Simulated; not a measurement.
# Charge state +2 of F_P in BP (F-43m)

Wanted: the geometry of F_P at charge +2 in BP (F-43m), and the states that it brings. We take a cell of 54 host atoms with 1 P taken out and 1 F put in.

Main program and level: unnamed code; plane-wave PAW DFT, r2SCAN; relaxation and single points of a defect supercell at fixed charge in a uniform background.

### 1. Set-up

The cell holds 54 atoms: 27 B, 26 P and 1 F. Its edges and angles: a = 9.623 Å, b = 9.623 Å, c = 9.623 Å, α = 60.0°, β = 60.0°, γ = 60.0°. It derives from BP (space group F-43m). Nearest the centre at fractional (0.250, 0.583, 0.583): F10 at 0.00 Å, B35 at 1.96 Å, B29 at 1.96 Å, B17 at 1.96 Å, B33 at 1.96 Å, P28 at 3.21 Å, P14 at 3.21 Å, P6 at 3.21 Å. The cell carries charge +2.

Coordinates:

```xyz
54
Lattice="0.0000 6.8046 6.8046 6.8046 0.0000 6.8046 6.8046 6.8046 0.0000" Properties=species:S:1:pos:R:3 pbc="T T T"
B     0.0000    0.0000    0.0000
P     3.4023    3.4023    3.4023
B     2.2682    2.2682    0.0000
P     5.6705    5.6705    3.4023
B     4.5364    4.5364    0.0000
P     7.9386    7.9386    3.4023
B     2.2682    0.0000    2.2682
P     5.6705    3.4023    5.6705
B     4.5364    2.2682    2.2682
F     7.9386    5.6705    5.6705
B     6.8046    4.5364    2.2682
P    10.2068    7.9386    5.6705
B     4.5364    0.0000    4.5364
P     7.9386    3.4023    7.9386
B     6.8046    2.2682    4.5364
P    10.2068    5.6705    7.9386
B     9.0727    4.5364    4.5364
P    12.4750    7.9386    7.9386
B     0.0000    2.2682    2.2682
P     3.4023    5.6705    5.6705
B     2.2682    4.5364    2.2682
P     5.6705    7.9386    5.6705
B     4.5364    6.8046    2.2682
P     7.9386   10.2068    5.6705
B     2.2682    2.2682    4.5364
P     5.6705    5.6705    7.9386
B     4.5364    4.5364    4.5364
P     7.9386    7.9386    7.9386
B     6.8046    6.8046    4.5364
P    10.2068   10.2068    7.9386
B     4.5364    2.2682    6.8046
P     7.9386    5.6705   10.2068
B     6.8046    4.5364    6.8046
P    10.2068    7.9386   10.2068
B     9.0727    6.8046    6.8046
P    12.4750   10.2068   10.2068
B     0.0000    4.5364    4.5364
P     3.4023    7.9386    7.9386
B     2.2682    6.8046    4.5364
P     5.6705   10.2068    7.9386
B     4.5364    9.0727    4.5364
P     7.9386   12.4750    7.9386
B     2.2682    4.5364    6.8046
P     5.6705    7.9386   10.2068
B     4.5364    6.8046    6.8046
P     7.9386   10.2068   10.2068
B     6.8046    9.0727    6.8046
P    10.2068   12.4750   10.2068
B     4.5364    4.5364    9.0727
P     7.9386    7.9386   12.4750
B     6.8046    6.8046    9.0727
P    10.2068   10.2068   12.4750
B     9.0727    9.0727    9.0727
P    12.4750   12.4750   12.4750
```

Known beforehand: the electronic dielectric constant, 9.31, and the static one, 9.42, computed on the host (DFPT, PBEsol, on the r2SCAN cell), and a cell off the functional's own equilibrium shifts the ionic part.

The cell's shortest repeat is 9.6 Å.

### 2. Relaxation, r2SCAN

Each atom starts 0.05 Å or so off its site in a random direction: a symmetric start keeps its symmetry, and would miss off-centre moves and Jahn–Teller distortions. Forces are taken on a 2×2×2 shifted mesh. The cell holds 2 electrons fewer than the neutral one, with a uniform background that keeps it neutral on the whole.

The input, qp2.relax/input.yaml:

```yaml
crystal:
  lattice:
    - [0.0, 2.26818541, 2.26818541]
    - [2.26818541, 0.0, 2.26818541]
    - [2.26818541, 2.26818541, 0.0]
  atoms:
    - { symbol: B, position: [0.0, 0.0, 0.0] }
    - { symbol: P, position: [0.75, 0.75, 0.75] }
  supercell: [3, 3, 3]
  defects: [{ substitution: { at: 9, symbol: F } }]
total_charge: 2
basis:
  ecutwfc: 500
  xc_grid: 2
hamiltonian:
  xc: r2scan
  pseudopotentials: { kind: paw, paw: { folder: soft_1 } }
kpoints:
  mp_grid: { grid: [2, 2, 2], shift: [0.5, 0.5, 0.5] }
scf:
  occupations: { method: fixed }
  max_iter: 80
output:
  forces: true
  charged_corrections: { epsilon: 9.31, static_epsilon: 9.42 }
relax:
  f_tol: 0.02
  max_steps: 80
  random_displacement: { amplitude: 0.05, seed: 6255 }
checkpoint:
  write: "../qp2.relax.run"
  compress: false
  write_wavefunctions: true
  write_every: 100000
```

The run is started by

```
$ dft run input.yaml --threads 4 --pin off --max-ram 7536MiB --backend cpu --events-out ev --progress --plain --runs-dir out
```

Numbers of over 12 decimals in the logs are rounded to 6 here.

Log:

```text
[... repeated set-up lines and file paths are left out, and long positions are rounded to six places ...]
Engine: dft, aarch64-unknown-linux-gnu
Pseudopotentials: kind: paw
Pseudopotential: B, paw, valence charge 3, recommended cutoff 500 eV (meta_gga), soft_1/B.paw
Pseudopotential: P, paw, valence charge 5, recommended cutoff 500 eV (meta_gga), soft_1/P.paw
Pseudopotential: F, paw, valence charge 7, recommended cutoff 500 eV (meta_gga), soft_1/F.paw
Functional definition: r2SCAN
  parameter k0 = 0.174
  parameter k1 = 0.065
  parameter a1 = 4.9479
  exchange = r2scan_x(k0 = k0, k1 = k1, a1 = a1)
  correlation = r2scan_c
Crystal: 54 atoms, lattice volume = 630.129 Å³
Basis set: ecut = 500 eV, 16049 PW (Γ), exchange–correlation on 144×144×144 points (8 copies of the dense FFT grid, shifted against one another)
Bands: 162, of which v1, the nominal top of the filled ones, is band 108 counted from 1 (107 counted from 0)
Symmetry: 1 space group operations
k-points: 4 of 8 (time reversal used)
Non-local potential: B, projectors of the file, l = 0: 2, l = 1: 2, l = 2: 1
Non-local potential: P, projectors of the file, l = 0: 2, l = 1: 2, l = 2: 1
Non-local potential: F, projectors of the file, l = 0: 2, l = 1: 2, l = 2: 1
PAW form: soft (Blöchl's): semilocal exchange-correlation on the pseudo side does not see the compensation charge
PAW frozen core: B, regenerated for the run's functional (the file was generated under x = pbe(κ = 0.804, μ = 0.219515), c = pbe(β = 0.066725))
PAW frozen core: P, regenerated for the run's functional (the file was generated under x = pbe(κ = 0.804, μ = 0.219515), c = pbe(β = 0.066725))
PAW frozen core: F, regenerated for the run's functional (the file was generated under x = pbe(κ = 0.804, μ = 0.219515), c = pbe(β = 0.066725))
PAW one-centre angular grid: B, 302 points (default); XC on 223 of its mesh's 2233 points in the sphere
PAW one-centre angular grid: P, 302 points (default); XC on 160 Gauss nodes
PAW one-centre angular grid: F, 302 points (default); XC on 160 Gauss nodes
Initial density: superposition of atomic densities (chi_scale 0.1, normalization cell, long waves kept (reshape's long-wave potential 0.78 eV rms))
Initial wavefunctions: pseudopotential atomic-orbital guess
Functional: x = r2scan, c = r2scan; τ floored in thin density (d = 2e-4 eV/Å³)
SCF iter   1: F=—  HF=-24857.745873 eV  |F-HF|=—  |Δ(HF+E_count)|=         —  Δρ=1.87e-1  dr2=3.89e2  dr2_τ=1.16e1  ethr=3.10e-3  ⟨swp⟩=6.0  Hψ=2433  notcnv=0  defer=201
preconditioner: auto → Resta (q_TF=auto, 2.282 Å⁻¹)  ε∞=4.5  [insulator: Δε(μ)=0.113 eV  Ē_g=11.647 eV  n_scr=136 (ndim 8)  ℏωp=21.7 eV  f_vac=0.000  ε∞_Penn≈4.5]
SCF iter   2: F=—  HF=-24832.347525 eV  |F-HF|=—  |Δ(HF+E_count)|=    2.54e1  Δρ=1.29e-1  dr2=6.65e1  dr2_τ=8.29e0  ethr=3.10e-3  ⟨swp⟩=7.0  Hψ=3294  notcnv=0  defer=207
SCF iter   3: F=—  HF=-24815.153356 eV  |F-HF|=—  |Δ(HF+E_count)|=    1.72e1  Δρ=5.31e-2  dr2=1.41e1  dr2_τ=3.88e-1  ethr=3.10e-3  ⟨swp⟩=5.5  Hψ=1607  notcnv=0  defer=206
SCF iter   4: F=—  HF=-24814.171193 eV  |F-HF|=—  |Δ(HF+E_count)|=   9.82e-1  Δρ=3.81e-2  dr2=8.14e0  dr2_τ=4.49e-1  ethr=3.10e-3  ⟨swp⟩=7.2  Hψ=1811  notcnv=0  defer=204
SCF iter   5: F=—  HF=-24812.795958 eV  |F-HF|=—  |Δ(HF+E_count)|=    1.38e0  Δρ=3.50e-3  dr2=2.21e-1  dr2_τ=1.41e-2  ethr=3.10e-3  ⟨swp⟩=4.2  Hψ=1110  notcnv=0  defer=204
SCF iter   6: F=—  HF=-24812.767781 eV  |F-HF|=—  |Δ(HF+E_count)|=   2.82e-2  Δρ=1.26e-3  dr2=1.33e-2  dr2_τ=3.86e-4  ethr=1.02e-4  ⟨swp⟩=5.2  Hψ=928  notcnv=0  defer=208
SCF iter   7: F=—  HF=-24812.770780 eV  |F-HF|=—  |Δ(HF+E_count)|=   3.00e-3  Δρ=5.13e-4  dr2=3.60e-3  dr2_τ=7.05e-5  ethr=6.14e-6  ⟨swp⟩=3.2  Hψ=906  notcnv=0  defer=208
SCF iter   8: F=—  HF=-24812.770362 eV  |F-HF|=—  |Δ(HF+E_count)|=   4.18e-4  Δρ=3.84e-4  dr2=1.21e-3  dr2_τ=4.10e-5  ethr=1.67e-6  ⟨swp⟩=3.2  Hψ=1283  notcnv=0  defer=208
SCF iter   9: F=—  HF=-24812.770140 eV  |F-HF|=—  |Δ(HF+E_count)|=   2.22e-4  Δρ=1.79e-4  dr2=2.87e-4  dr2_τ=8.59e-6  ethr=5.59e-7  ⟨swp⟩=2.0  Hψ=940  notcnv=0  defer=208
SCF iter  10: F=—  HF=-24812.770075 eV  |F-HF|=—  |Δ(HF+E_count)|=   6.51e-5  Δρ=4.67e-5  dr2=1.73e-5  dr2_τ=5.40e-7  ethr=1.33e-7  ⟨swp⟩=2.2  Hψ=772  notcnv=0  defer=208
SCF iter  11: F=-24812.770071 eV  HF=-24812.770072 eV  |F-HF|=7.66e-8  |Δ(HF+E_count)|=   3.63e-6  Δρ=3.59e-6  dr2=1.24e-7  dr2_τ=8.73e-9  ethr=4.63e-9  ⟨swp⟩=5.8  Hψ=2037  notcnv=0
SCF 1 converged in 11 iterations: F = -24812.770071 eV  dr2 = 1.24e-7
  greatest PAW one-centre occupation: 0.938 electrons in one spin orbital (limit 2), on the F atom at site 9 (counted from 0), in its partial waves of l = 0
relax step   1: F+E_penalty+E_count = -24812.77007143 eV  Δ(F+E_penalty+E_count) = +0.000e0 eV  max|allowed force component| = 2.181e0 eV/Å  Δτ_max = 0.0000 Å  (11 SCF iters, dr2 threshold 1.00e-5 eV, accepted)
[... the SCF cycles and remarks between the steps are left out from here to the last step ...]
relax step   2: F+E_penalty+E_count = -24814.40088834 eV  Δ(F+E_penalty+E_count) = -1.631e0 eV  max|allowed force component| = 1.107e0 eV/Å  Δτ_max = 0.1257 Å  (6 SCF iters, dr2 threshold 1.00e-4 eV, accepted)
relax step   3: F+E_penalty+E_count = -24814.89343224 eV  Δ(F+E_penalty+E_count) = -4.925e-1 eV  max|allowed force component| = 4.167e-1 eV/Å  Δτ_max = 0.2000 Å  (6 SCF iters, dr2 threshold 7.66e-5 eV, accepted)
relax step   4: F+E_penalty+E_count = -24815.01856244 eV  Δ(F+E_penalty+E_count) = -1.251e-1 eV  max|allowed force component| = 4.866e-1 eV/Å  Δτ_max = 0.1930 Å  (6 SCF iters, dr2 threshold 2.46e-5 eV, accepted)
relax step   5: F+E_penalty+E_count = -24815.05671700 eV  Δ(F+E_penalty+E_count) = -3.815e-2 eV  max|allowed force component| = 3.573e-1 eV/Å  Δτ_max = 0.0363 Å  (5 SCF iters, dr2 threshold 3.35e-5 eV, accepted)
relax step   6: F+E_penalty+E_count = -24815.09088828 eV  Δ(F+E_penalty+E_count) = -3.417e-2 eV  max|allowed force component| = 3.995e-1 eV/Å  Δτ_max = 0.0759 Å  (5 SCF iters, dr2 threshold 6.89e-5 eV, accepted)
relax step   7: F+E_penalty+E_count = -24815.20651776 eV  Δ(F+E_penalty+E_count) = -1.156e-1 eV  max|allowed force component| = 8.758e-1 eV/Å  Δτ_max = 0.2000 Å  (6 SCF iters, dr2 threshold 8.61e-5 eV, accepted)
relax step   8: F+E_penalty+E_count = -24815.36415977 eV  Δ(F+E_penalty+E_count) = -1.576e-1 eV  max|allowed force component| = 4.127e-2 eV/Å  Δτ_max = 0.1737 Å  (6 SCF iters, dr2 threshold 1.00e-4 eV, accepted)
relax step   9: F+E_penalty+E_count = -24815.36416173 eV  Δ(F+E_penalty+E_count) = -1.967e-6 eV  max|allowed force component| = 4.151e-2 eV/Å  Δτ_max = 0.0000 Å  (4 SCF iters, accepted)
SCF iter   1: F=—  HF=-24815.364669 eV  |F-HF|=—  |Δ(HF+E_count)|=         —  Δρ=8.35e-4  dr2=2.96e-3  dr2_τ=5.34e-3  ethr=1.93e-5  ⟨swp⟩=5.0  Hψ=1296  notcnv=0  defer=208
SCF iter   2: F=—  HF=-24815.366273 eV  |F-HF|=—  |Δ(HF+E_count)|=   1.60e-3  Δρ=4.19e-4  dr2=6.40e-4  dr2_τ=2.84e-5  ethr=1.37e-6  ⟨swp⟩=2.5  Hψ=1122  notcnv=0  defer=208
SCF iter   3: F=—  HF=-24815.366280 eV  |F-HF|=—  |Δ(HF+E_count)|=   6.60e-6  Δρ=1.09e-4  dr2=4.45e-5  dr2_τ=3.23e-6  ethr=2.96e-7  ⟨swp⟩=2.0  Hψ=880  notcnv=0  defer=208
SCF iter   4: F=—  HF=-24815.366057 eV  |F-HF|=—  |Δ(HF+E_count)|=   2.23e-4  Δρ=3.61e-5  dr2=5.79e-6  dr2_τ=4.08e-7  ethr=2.06e-8  ⟨swp⟩=2.0  Hψ=882  notcnv=0  defer=208
SCF iter   5: F=—  HF=-24815.366057 eV  |F-HF|=—  |Δ(HF+E_count)|=   1.24e-7  Δρ=8.69e-6  dr2=3.63e-7  dr2_τ=2.07e-8  ethr=2.68e-9  ⟨swp⟩=2.0  Hψ=881  notcnv=0  defer=208
SCF iter   6: F=-24815.366057 eV  HF=-24815.366057 eV  |F-HF|=2.22e-9  |Δ(HF+E_count)|=   1.76e-7  Δρ=1.78e-6  dr2=1.99e-8  dr2_τ=1.42e-9  ethr=4.63e-11  ⟨swp⟩=5.0  Hψ=2055  notcnv=0
SCF 10 converged in 6 iterations: F = -24815.366057 eV  dr2 = 1.99e-8
relax step  10: F+E_penalty+E_count = -24815.36605732 eV  Δ(F+E_penalty+E_count) = -1.896e-3 eV  max|allowed force component| = 1.011e-2 eV/Å  Δτ_max = 0.0099 Å  (6 SCF iters, accepted)
NSCF: frozen V_eff on 4 k-points
the band table was solved once a step of the walk had ended and its energy, with any forces and stress, was formed, with the checks that follow a solve (3943 applications of the Hamiltonian). They found nothing against the state; [...]
iter 1 solved again at ethr=9.18e-12 eV; its pass at ethr=3.10e-3 eV (dr2=1.98e-8 eV) is discarded
SCF iter   1: F=—  HF=-24815.366057 eV  |F-HF|=—  |Δ(HF+E_count)|=         —  Δρ=1.78e-6  dr2=1.99e-8  dr2_τ=1.42e-9  ethr=9.18e-12  ⟨swp⟩=1.0  Hψ=1812  notcnv=0
SCF iter   2: F=-24815.366057 eV  HF=-24815.366057 eV  |F-HF|=2.94e-9  |Δ(HF+E_count)|=   4.27e-9  Δρ=1.01e-6  dr2=6.35e-9  dr2_τ=2.67e-10  ethr=9.18e-12  ⟨swp⟩=3.0  Hψ=1528  notcnv=0
SCF 11 converged in 2 iterations: F = -24815.366057 eV  dr2 = 6.35e-9
NSCF: frozen V_eff on 4 k-points
the band table was solved once a step of the walk had ended and its energy, with any forces and stress, was formed, with the checks that follow a solve (2470 applications of the Hamiltonian). They found nothing against the state; [...]
SCF converged after 2 iterations
Free energy (F): -24815.366057 eV
Harris-Foulkes:  -24815.366057 eV  (|F-HF|=2.94e-9)
Internal energy: -24815.366057 eV  (E = F + TS)
E sigma→0 (E₀):  -24815.366057 eV
Fermi energy:    8.601163 eV
--- Per-component energies (eV) ---
  E_band       = 417.048152
  E_kinetic    = 3347.254171
  E_local      = -2351.724408  (includes V_loc(G=0)·N_el)
  E_nonlocal   = 1104.380187
  E_hartree    = 739.030200
  E_xc         = -2724.384705
  E_vxc        = -2954.530470  (∫ρ·V_xc dr)
  E_paw        = -17071.941442  (= ΣΔE_a)
  E_vpaw       = -343.342900  (= ΣTr[D̂ρ^β])
  E_aug_tail   = 0.000297  (compensation charges beyond the density's cutoff)
  E_vtau       = 136.950771  (kinetic-family band-sum trace: ∫τ·v_τ [+ j·A + Jᵃ·Aᵃ] dr)
  E_ewald      = -7855.089126
  E_core_change = -2.891230  (= ΣΔE_core)
  E_smearing   = -0.000000  (= −TS)
  E_closure    = -0.000000  (closes the sum)
  E_deformation_potential = 32.006964  (in the stress; not in F)
  Σ components = -24815.366057   (vs F -24815.366057, Δ=0.00e0)
--- Forces (eV/Å), atoms counted from 1 ---
  atom   1  B      0.00058728    -0.00339429    -0.00250408
  atom   2  P     -0.00175966    -0.00104074     0.00226929
  [... 5 atoms left out ...]
  atom   8  P      0.00308308     0.00551022    -0.00245729
  [... 1 atom left out ...]
  atom  10  F     -0.00243893     0.00563550     0.00331161
  [... 3 atoms left out ...]
  atom  14  P      0.00075505     0.00420535     0.00003264
  [... 1 atom left out ...]
  atom  16  P     -0.00107623     0.00096071     0.00158302
  atom  17  B      0.00654093    -0.00963368    -0.00980370
  [... 4 atoms left out ...]
  atom  22  P      0.00368418    -0.00321526     0.00898227
  [... 3 atoms left out ...]
  atom  26  P      0.00019896     0.00480540     0.00096816
  [... 2 atoms left out ...]
  atom  29  B     -0.00164841     0.00097722    -0.00539226
  [... 3 atoms left out ...]
  atom  33  B     -0.00028532    -0.00324576    -0.00038935
  [... 1 atom left out ...]
  atom  35  B      0.00140452     0.00732146    -0.00031826
  [... 19 atoms left out ...]
  max |Σ_I F_I| component: 4.65e-3 eV/Å
--- Charged-cell corrections in eV (Makov–Payne, q = +2.000 e, ε = 9.420) ---
  F (periodic)     = -24815.366057  (uncorrected; the corrections below are reported, never added to it)
  E_corr1          = +1.029977  (monopole, q²α_M/2εL)
  F Makov-Payne    = -24814.336081  (F + E_corr1; no measured alignment; for a localised charge, not one spread in a band: unchecked)
  no potential alignment in this run, which stands beside a crystal: run the host's input off dft write-host-input, and read the two finished runs by dft place-levels (neither reads a slab, a wire or a sheet, whose cell leaves a vacuum)
--- Band table (eV) ---
  k-point 0: bands = ["-18.0403", "-7.0555", "-6.0646", "-5.4933", [... 154 left out ...] "15.2483", "15.3864", "15.7024", "15.7506"]
  k-point 1: bands = ["-18.0403", "-6.7297", "-6.3902", "-6.0319", [... 154 left out ...] "15.3809", "15.4287", "15.5317", "15.5725"]
  [... further k-points left out ...]
--- Relaxed structure (10 steps of the walk, 10 accepted, 0 SCFs on fresh bases) ---
  F+E_penalty+E_count = -24815.36605732 eV   max|allowed force component| = 1.011e-2 eV/Å
  atoms:
    - { symbol: B, position: [-0.000390, -0.000876, 0.000428] }
    - { symbol: P, position: [0.250064, 0.248908, 0.250217] }
    [... 5 atoms left out ...]
    - { symbol: P, position: [0.248010, 0.580097, 0.250903] }
    [... 1 atom left out ...]
    - { symbol: F, position: [0.186990, 0.603646, 0.604820] }
    [... 3 atoms left out ...]
    - { symbol: P, position: [0.248019, 0.919097, 0.250897] }
    [... 1 atom left out ...]
    - { symbol: P, position: [0.247992, 0.919363, 0.581436] }
    - { symbol: B, position: [0.000801, 0.665457, 0.666728] }
    [... 4 atoms left out ...]
    - { symbol: P, position: [0.587095, 0.249911, 0.581233] }
    [... 3 atoms left out ...]
    - { symbol: P, position: [0.587088, 0.579903, 0.251263] }
    [... 2 atoms left out ...]
    - { symbol: B, position: [0.348362, 0.287229, 0.681947] }
    [... 3 atoms left out ...]
    - { symbol: B, position: [0.348381, 0.680657, 0.288487] }
    [... 1 atom left out ...]
    - { symbol: B, position: [0.348380, 0.680833, 0.682060] }
    [... 19 atoms left out ...]
```

Run time: 4.3 min. Hardware: 4 threads of Arm Neoverse V1, shared host; peak memory 3 GiB; 17 min of CPU time.

Relaxation path:

| step | energy less that of the first step (eV) | largest force component (eV/Å) |
| --- | --- | --- |
| 1 | 0.0000 | 2.1807 |
| 2 | -1.6308 | 1.1073 |
| 3 | -2.1234 | 0.4167 |
| 4 | -2.2485 | 0.4866 |
| 5 | -2.2866 | 0.3573 |
| 6 | -2.3208 | 0.3995 |
| 7 | -2.4364 | 0.8758 |
| 8 | -2.5941 | 0.0413 |
| 9 | -2.5941 | 0.0415 |
| 10 | -2.5960 | 0.0101 |

The atoms that moved most (Å, from the sites as typed, ahead of the random displacement, the mean shift of all atoms taken out):

| atom | dx | dy | dz | length |
| --- | --- | --- | --- | --- |
| F10 | 0.290 | -0.285 | -0.284 | 0.496 |
| B35 | 0.207 | 0.205 | 0.205 | 0.356 |
| B33 | -0.205 | -0.205 | 0.204 | 0.354 |
| B29 | -0.204 | 0.204 | -0.205 | 0.354 |
| P28 | -0.033 | 0.010 | 0.010 | 0.036 |
| P26 | -0.009 | 0.032 | 0.009 | 0.034 |
| P22 | -0.010 | 0.009 | 0.031 | 0.034 |
| P16 | 0.011 | -0.029 | 0.011 | 0.033 |

The largest force component ends at 0.0101 eV/Å, within the tolerance of 0.02 eV/Å. The energy fell by 2.60 eV, counted from the randomly displaced start.

Neighbours of F10 at the end:

| atom | distance (Å) |
| --- | --- |
| B17 | 1.463 |
| B35 | 2.525 |
| B33 | 2.529 |
| B29 | 2.529 |
| P52 | 2.821 |
| P48 | 2.822 |
| P46 | 2.825 |
| P16 | 3.255 |
| P12 | 3.255 |
| P14 | 3.256 |
| P6 | 3.257 |
| P8 | 3.261 |
| P4 | 3.262 |

Among the atoms that came to bonding distance: B17–F10 1.46 Å (from 1.96).

(Continued in part 2 of 2.)

[Logs are printed without paths, hosts, clocks, repeated set-up lines and the standing remarks that a program may print on its own settings, such as how far it seeks lower states.]

[Hosts, paths, dates, database ids (printed as entryN), source tags and the programs' standing remarks are cut or masked in the printed files.]

[A defect's name tells the site on which it was built; relaxed atoms can leave that site.]

[For some hosts the program warned that the k-mesh of the response run may be too coarse for force constants and the static dielectric constant; such warnings are not shown here.]
